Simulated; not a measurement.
**From HSE06 to G0W0: ZnSe (Stilleite)**

How far does one-shot GW move the HSE06 gap of ZnSe (Stilleite)?

Main program and level: unnamed code; HSE06, then G0W0 on it, plane waves, PAW.

**What was measured.**

- Gap 2.695 ± 0.003 eV: excitonic gap from free-exciton PL, not corrected for exciton binding; photoluminescence; 300 K; bulk crystal (Bridgman-grown crystal, polished and etched) (“Alloy Disordering Effects on the Thermal Conductivity and Energy Gap Temperature Dependence of Cd1−xZnxSe Ternary Crystals Grown by the Bridgman Method”, 2023, pmc:10253836).

### Step 1. The starting structure

The structure is cubic, space group F-43m (No. 216). The conventional cell has a = 5.668 Å, b = 5.668 Å, c = 5.668 Å, α = 90.00°, β = 90.00°, γ = 90.00°. Nearest to Zn lie 4 Se at 2.45 Å. Nearest to Se lie 4 Zn at 2.45 Å. Farther neighbours and most contacts between anions are not listed.

The cell and positions come from the Crystallography Open Database and are kept as given unless a step says otherwise.

The logs state that the PAW files were generated under PBE.

### Step 2. The starting point: HSE06

HSE06 mixes in a quarter of exact exchange at short range.

This step: DFT, HSE06, plane waves, PAW; PAW set soft_1.

File input.yaml:

```yaml
crystal:
  lattice:
    - [0.0, 2.8338, 2.8338]
    - [2.8338, 0.0, 2.8338]
    - [2.8338, 2.8338, 0.0]
  atoms:
    - { symbol: Zn, position: [0.0, 0.0, 0.0] }
    - { symbol: Se, position: [0.25, 0.25, 0.25] }
kpoints:
  mp_grid: { grid: [4, 4, 4] }
  band_path:
    path:
      - [0.0, 0.0, 0.0]
      - [-0.5, -0.5, 0.0]
      - [-0.375, -0.375, 0.25]
      - [-0.375, 0.0, 0.375]
      - [0.0, 0.0, 0.5]
      - [-0.5, -0.25, 0.25]
    npoints: 1
hamiltonian:
  xc: hse06
  pseudopotentials: { kind: paw, paw: { folder: soft_1 } }
scf:
  occupations: { method: fixed }
  n_extra_bands: 4
output:
  eigenvalues: true
  write_density: true
  write_potential: true
  elf: true
  volumetric_format: npy
```

The run is started by

```
$ dft run input.yaml --threads 3 --pin off --max-ram 92160MiB --backend cuda --events-out ev --progress --plain --runs-dir out --devices 1 --max-vram 13GiB
```

Numbers of over 12 decimals in the logs are rounded to 6 here.

What it wrote:

```text
scf.n_extra_bands = 4 over 14 filled bands (N_el = 28.0): the run solves 18 bands
GPUs: using 1 of 1 available (devices: 1).
Engine: dft, x86_64-unknown-linux-gnu
Pseudopotentials: kind: paw
Pseudopotential: Zn, paw, valence charge 12, recommended cutoff 420 eV (normal), soft_1/Zn.paw
Pseudopotential: Se, paw, valence charge 16, recommended cutoff 420 eV (normal), soft_1/Se.paw
Functional definition: HSE06
  parameter a = 0.25
  parameter omega = 0.11/bohr
  exchange = pbe_x - a*pbe_x_sr(omega) + a*exact_x_sr(omega)
  correlation = pbe_c
davidson cushion auto → on  (no smearing: the cushion is to keep the highest requested band from converging to the state above it; pin scf.eigensolver.cushion to override)
device memory: the entry about to start is reckoned to put 0.8 GiB on a device that reports 58.2 GiB free (of which the cap on the GPU budget leaves the run 13.0 GiB)
GPU FFT provider: cuFFT
GPU libraries: cuBLAS 13.8.2, cuFFT 12.4.0, cuSOLVER 12.3.4
Crystal: 2 atoms, lattice volume = 45.513 Å³
Basis set: ecut = 420 eV, 893 PW (Γ)
Bands: 18, of which v1, the nominal top of the filled ones, is band 14 counted from 1 (13 counted from 0)
Symmetry: 24 space group operations
Space group: F-43m (ITA 216), of the structure as read, at distance tolerance 3.6e-5 Å
k-points: 8 of 64 (time reversal used)
Non-local potential: Zn, projectors of the file, l = 0: 2, l = 1: 2, l = 2: 3, l = 3: 1
Non-local potential: Se, projectors of the file, l = 0: 2, l = 1: 2, l = 2: 3, l = 3: 1
PAW form: soft (Blöchl's): semilocal exchange-correlation on the pseudo side does not see the compensation charge
PAW frozen core: Zn, regenerated for the run's functional, and the local potential with it (the file was generated under x = pbe(κ = 0.804, μ = 0.219515), c = pbe(β = 0.066725))
PAW frozen core: Se, regenerated for the run's functional, and the local potential with it (the file was generated under x = pbe(κ = 0.804, μ = 0.219515), c = pbe(β = 0.066725))
PAW one-centre angular grid: Zn, 590 points (default); XC on 64 Gauss nodes
PAW one-centre angular grid: Se, 590 points (default); XC on 64 Gauss nodes
Initial density: superposition of atomic densities (chi_scale 0.1, normalization cell, long waves kept (reshape's long-wave potential 0.00 eV rms))
Initial wavefunctions: pseudopotential atomic-orbital guess
GPU buffer pool allocated for 19683 grid points (all kernels)
GPU transforms: local potential and band sums: pruned to the plane-wave sphere, on 25×27×27
Functional: x = pbe(κ = 0.804, μ = 0.219515), c = pbe(β = 0.066725), warm-up for x = pbe(κ = 0.804, μ = 0.219515) + 0.25 (exact − pbe) at short range (hse, ω = 0.207870 Å⁻¹), c = pbe(β = 0.066725); HSE06 as pw.x's `hse` composes it (authors' and Libxc's form: `xc: wpbeh`)
SCF iter   1: F=—  HF=-8789.788455 eV  |F-HF|=—  |Δ(HF+E_count)|=         —  Δρ=6.54e-2  dr2=1.15e0  ethr=1.00e-1  ⟨swp⟩=6.8  Hψ=495  notcnv=0
preconditioner: auto → none  [insulator: Δε(μ)=1.157 eV  Ē_g=12.774 eV  n_scr=14 (ndim 8)  ℏωp=23.4 eV  f_vac=0.060]
SCF iter   2: F=—  HF=-8789.584716 eV  |F-HF|=—  |Δ(HF+E_count)|=   2.04e-1  Δρ=2.92e-2  dr2=2.49e-1  ethr=4.10e-3  ⟨swp⟩=4.0  Hψ=434  notcnv=0
SCF iter   3: F=—  HF=-8789.477537 eV  |F-HF|=—  |Δ(HF+E_count)|=   1.07e-1  Δρ=1.23e-2  dr2=3.75e-2  ethr=8.91e-4  ⟨swp⟩=3.1  Hψ=394  notcnv=0
iter 4 solved again at ethr=5.26e-6 eV; its pass at ethr=1.34e-4 eV (dr2=1.47e-3 eV) is discarded
SCF iter   4: F=—  HF=-8789.472893 eV  |F-HF|=—  |Δ(HF+E_count)|=   4.64e-3  Δρ=2.31e-3  dr2=1.42e-3  ethr=5.26e-6  ⟨swp⟩=4.0  Hψ=792  notcnv=0
SCF iter   5: F=—  HF=-8789.473366 eV  |F-HF|=—  |Δ(HF+E_count)|=   4.73e-4  Δρ=9.77e-4  dr2=2.70e-4  ethr=5.09e-6  ⟨swp⟩=3.6  Hψ=406  notcnv=0
SCF iter   6: F=-8789.473453 eV  HF=-8789.473460 eV  |F-HF|=7.08e-6  |Δ(HF+E_count)|=   9.41e-5  Δρ=8.28e-5  dr2=1.86e-6  ethr=9.64e-7  ⟨swp⟩=3.1  Hψ=401  notcnv=0
SCF 1 stopped early in 6 iterations: F = -8789.473453 eV  dr2 = 1.86e-6
  greatest PAW one-centre occupation: 1.000 electrons in one spin orbital (limit 2), on the Se atom at site 1 (counted from 0), in its partial waves of l = 2
device memory: the entry about to start is reckoned to put 1.5 GiB on a device that reports 53.1 GiB free (of which the cap on the GPU budget leaves the run 13.0 GiB)
GPU FFT provider: cuFFT
GPU libraries: cuBLAS 13.8.2, cuFFT 12.4.0, cuSOLVER 12.3.4
Initial density: handed on by an earlier stage of this run
Initial wavefunctions: those handed on with the density
GPU buffer pool allocated for 19683 grid points (all kernels)
GPU transforms: local potential and band sums: pruned to the plane-wave sphere, on 25×27×27
Functional: x = pbe(κ = 0.804, μ = 0.219515) + 0.25 (exact − pbe) at short range (hse, ω = 0.207870 Å⁻¹), c = pbe(β = 0.066725); HSE06 as pw.x's `hse` composes it (authors' and Libxc's form: `xc: wpbeh`)
Exchange kernel: α = 0.2500, screened, ω = 0.2079 Å⁻¹, Wigner–Seitz truncation, v(0) = 1027.1598 eV·Å³, q-mesh 4×4×4, nearest image of the exchange supercell L = 16.03 Å, pair-density grid 15×15×15, without the augmentation charges, whose exchange is taken in its separable form by FFT convolution over the k-point mesh (sized by the pseudopotential files, 24×24×24 at the most), smooth part of the exact exchange by density-matrix convolution in up to 1.35 GiB of GPU memory as planned if the GPU has room (build and FFT work areas not counted)
Frozen-core exchange: fock
SCF iter   1: F=—  HF=-8791.164621 eV  |F-HF|=—  |Δ(HF+E_count)|=         —  Δρ=2.12e-2  dr2=1.02e-1  ethr=6.66e-8  ⟨swp⟩=8.6  Hψ=970  notcnv=0
preconditioner: auto → none  [insulator: Δε(μ)=2.386 eV  Ē_g=14.419 eV  n_scr=14 (ndim 8)  ℏωp=23.4 eV  f_vac=0.122]
SCF iter   2: F=—  HF=-8791.129337 eV  |F-HF|=—  |Δ(HF+E_count)|=   3.53e-2  Δρ=4.68e-3  dr2=5.88e-3  ethr=6.66e-8  ⟨swp⟩=6.0  Hψ=736  notcnv=0
SCF iter   3: F=—  HF=-8791.140716 eV  |F-HF|=—  |Δ(HF+E_count)|=   1.14e-2  Δρ=3.92e-3  dr2=3.14e-3  ethr=6.66e-8  ⟨swp⟩=5.9  Hψ=699  notcnv=0
SCF iter   4: F=—  HF=-8791.140168 eV  |F-HF|=—  |Δ(HF+E_count)|=   5.48e-4  Δρ=8.53e-4  dr2=1.79e-4  ethr=6.66e-8  ⟨swp⟩=4.4  Hψ=598  notcnv=0
SCF iter   5: F=—  HF=-8791.140422 eV  |F-HF|=—  |Δ(HF+E_count)|=   2.54e-4  Δρ=1.79e-4  dr2=3.45e-5  ethr=6.66e-8  ⟨swp⟩=4.0  Hψ=519  notcnv=0
SCF iter   6: F=-8791.140414 eV  HF=-8791.140415 eV  |F-HF|=1.15e-6  |Δ(HF+E_count)|=   7.33e-6  Δρ=6.37e-5  dr2=1.54e-6  ethr=6.66e-8  ⟨swp⟩=3.2  Hψ=377  notcnv=0
SCF 2 stopped early in 6 iterations: F = -8791.140414 eV  dr2 = 1.54e-6
hybrid outer 1: dexx = +1.209e-2 eV, tail = 7.50e-5 eV
GPU FFT provider: cuFFT
GPU libraries: cuBLAS 13.8.2, cuFFT 12.4.0, cuSOLVER 12.3.4
GPU buffer pool allocated for 19683 grid points (all kernels)
GPU transforms: local potential and band sums: pruned to the plane-wave sphere, on 25×27×27
Exchange kernel: α = 0.2500, screened, ω = 0.2079 Å⁻¹, Wigner–Seitz truncation, v(0) = 1027.1598 eV·Å³, q-mesh 4×4×4, nearest image of the exchange supercell L = 16.03 Å, pair-density grid 15×15×15, without the augmentation charges, whose exchange is taken in its separable form by FFT convolution over the k-point mesh (sized by the pseudopotential files, 24×24×24 at the most), smooth part of the exact exchange by density-matrix convolution in up to 1.35 GiB of GPU memory as planned if the GPU has room (build and FFT work areas not counted)
Frozen-core exchange: fock
SCF iter   1: F=—  HF=-8791.140041 eV  |F-HF|=—  |Δ(HF+E_count)|=         —  Δρ=1.38e-4  dr2=5.10e-6  ethr=1.34e-6  ⟨swp⟩=3.0  Hψ=336  notcnv=0
preconditioner: auto → none  [insulator: Δε(μ)=2.434 eV  Ē_g=14.147 eV  n_scr=14 (ndim 8)  ℏωp=23.4 eV  f_vac=0.124]
iter 2 solved again at ethr=8.84e-10 eV; its pass at ethr=1.53e-8 eV (dr2=2.47e-7 eV) is discarded
SCF iter   2: F=—  HF=-8791.140041 eV  |F-HF|=—  |Δ(HF+E_count)|=   1.01e-7  Δρ=3.10e-5  dr2=3.71e-7  ethr=8.84e-10  ⟨swp⟩=2.0  Hψ=851  notcnv=0
SCF iter   3: F=—  HF=-8791.140042 eV  |F-HF|=—  |Δ(HF+E_count)|=   8.13e-7  Δρ=1.70e-5  dr2=1.70e-7  ethr=8.84e-10  ⟨swp⟩=4.0  Hψ=509  notcnv=0
SCF iter   4: F=-8791.140042 eV  HF=-8791.140042 eV  |F-HF|=1.40e-8  |Δ(HF+E_count)|=   5.83e-8  Δρ=7.78e-6  dr2=1.94e-8  ethr=5.70e-10  ⟨swp⟩=3.1  Hψ=351  notcnv=0
SCF 3 converged in 4 iterations: F = -8791.140042 eV  dr2 = 1.94e-8
hybrid outer 2: dexx = +9.249e-7 eV, tail = 8.64e-8 eV, Δε = 7.05e-3 eV (about 3.59e-4 eV left of the loop's levels)
device memory: the entry about to start is reckoned to put 0.3 GiB on a device that reports 39.0 GiB free (of which the cap on the GPU budget leaves the run 13.0 GiB)
NSCF: frozen V_eff on 6 k-points
hybrid SCF converged: 2 outer / 10 inner (+6 warm-up), last move |dexx| = 9.25e-7 eV, tail = 8.64e-8 eV
Stability not checked: this state was not tested for a lower state beside it, because the functional holds exact exchange (a hybrid, or Hartree-Fock), whose exchange loop this test does not read (fock_operator; see scf.lower_state_search)
Free energy (F): -8791.140042 eV
Frozen-core exchange: fock
Harris-Foulkes:  -8791.140042 eV  (|F-HF|=1.40e-8)
Internal energy: -8791.140042 eV  (E = F + TS)
E sigma→0 (E₀):  -8791.140042 eV
Fermi energy:    5.908644 eV
--- Per-component energies (eV) ---
  E_band       = -461.154737
  E_kinetic    = 256.973376
  E_local      = -4852.076280  (includes V_loc(G=0)·N_el)
  E_nonlocal   = 471.386865
  E_hartree    = 2248.925745
  E_xc         = -131.607568
  E_vxc        = -113.477239  (∫ρ·V_xc dr)
  E_exx        = -110.198543  (= α·E_x^exact, valence–valence)
  E_paw        = -3953.169828  (= ΣΔE_a)
  E_vpaw       = -501.410101  (= ΣTr[D̂ρ^β])
  E_aug_tail   = -0.000662  (compensation charges beyond the density's cutoff)
  E_ewald      = -2720.942845
  E_core_change = -0.430302  (= ΣΔE_core)
  E_smearing   = -0.000000  (= −TS)
  E_closure    = -0.000000  (closes the sum)
  Σ components = -8791.140042   (vs F -8791.140042, Δ=-1.82e-12)
--- Band table (eV; the first three rows and the last of 8) ---
  k-point 0: bands = [... 10 lower, -2.0298, 5.9086, 5.9086, 5.9086, 8.3428, 12.8552, 12.8552, 12.8552]
  k-point 1: bands = [... 10 lower, -2.0304, 2.6852, 5.4102, 5.4102, 9.7969, 13.5140, 13.5140, 13.6460]
  k-point 2: bands = [... 10 lower, -1.8434, 0.3777, 4.9960, 4.9960, 9.5675, 13.4031, 13.4031, 15.6361]
  k-point 7: bands = [... 10 lower, -1.6870, 0.9909, 2.9150, 3.1360, 12.3381, 12.7950, 14.1113, 14.6748]
```

The job ended after 18 s (1 × NVIDIA H100 80GB HBM3 (shared by 6 runs) with 3 threads of AMD EPYC 7R13 (Zen 3), shared host; peak memory 1 GiB; 13 s of CPU time).

The column dr2 measures how far the density is from self-consistency, as an energy; F and HF (Harris–Foulkes) agree once it is small.

This step gave:

* gap: 2.434 eV
* valence top at: Γ
* conduction bottom at: Γ
* least direct gap: 2.434 eV
* exact-exchange fraction: 0.25

Over mesh and listed points the gap is 2.434 eV, direct, at k = Γ.

Electrostatic potential energy in the ac plane of a cell with a along [110], b along [-110] and c along [001] of the cube at fractional y = 0.000, with atoms of Zn and Se within 0.2 Å of it. With pseudopotentials it is smooth inside the atoms' cores, unlike the true potential.

Ten even steps from '0' (-48 eV) to '9' (11 eV), each cell a mean:
```
0168988983001689889830
3588766786335887667863
8887788688888877886888
9986899679999868996799
9997798689999977986899
9998666799999986667999
9999988999999999889999
9999999999999999999999
9999999999999999999999
9999999999999999999999
9999999999999999999999
9999999999999999999999
6799999998667999999986
1379999985113799999851
0059999972000599999720
```
Columns run along a (8.0 Å; values clipped at the 3rd and 97th percentile), rows up along c (5.7 Å), edges of the conventional cell, whose origin can differ from the input's. Atoms in or near the plane, at fractional coordinates: Zn at (0.50, 0.00), Zn at (0.00, 0.00), Se at (0.75, 0.75), Se at (0.25, 0.75).

Valence density in the ac plane of a cell with a along [110], b along [-110] and c along [001] of the cube at fractional y = 0.000, with atoms of Zn and Se within 0.2 Å of it. It is the smooth field of the valence electrons, not physical close to the nuclei.

Ten steps, logarithmic in the rise over the least value, from '_' (0 e/Å³) to '@' (46 e/Å³), each cell a mean:
```
##==..............--**##==..............--**
--::....::::::......::--::....::::::......::
......::==##**::....__......::==##**::....__
____..::**@@%%--..________..::**@@%%--..____
______..==##**::..__________..==##**::..____
______..::::::..____________..::::::..______
________......________________......________
____________________________________________
____________________________________________
____________________________________________
____________________________________________
____________________________________________
....________________......________________..
++--..____________::==++--..____________::==
@@++..__________..--%%@@++..__________..--%%
```
Columns run along a (8.0 Å), rows up along c (5.7 Å), edges of the conventional cell, whose origin can differ from the input's. Atoms in or near the plane, at fractional coordinates: Zn at (0.50, 0.00), Zn at (0.00, 0.00), Se at (0.75, 0.75), Se at (0.25, 0.75).

(Part 1 of 3 ends here.)

[Paths, hosts, dates, memory and timing lines, banners, echoed tables and standing remarks are left out of the program output.]

[Logs are printed without paths, hosts, clocks, repeated set-up lines and the standing remarks that a program may print on its own settings, such as how far it seeks lower states.]

[Runs of the session that timed out or met a known fault of the program may be left out.]

[Cells called generated may have been cut or substituted from an entry of the Crystallography Open Database or the Materials Project.]

[Hosts, paths, dates, database ids (printed as entryN), source tags and the programs' standing remarks are cut or masked in the printed files.]

[Where an RPA ε∞ is given, it is that of the G0W0 mesh and is not shown converged in it. Names of k-points follow the symmetry that the program found, which can be lower than the space group named. Band edges on a path are those of the sampled points; other points can move an edge, and change direct to indirect where valleys lie close.]

[Hybrid gaps are those of their k-mesh and are not shown converged in it.]
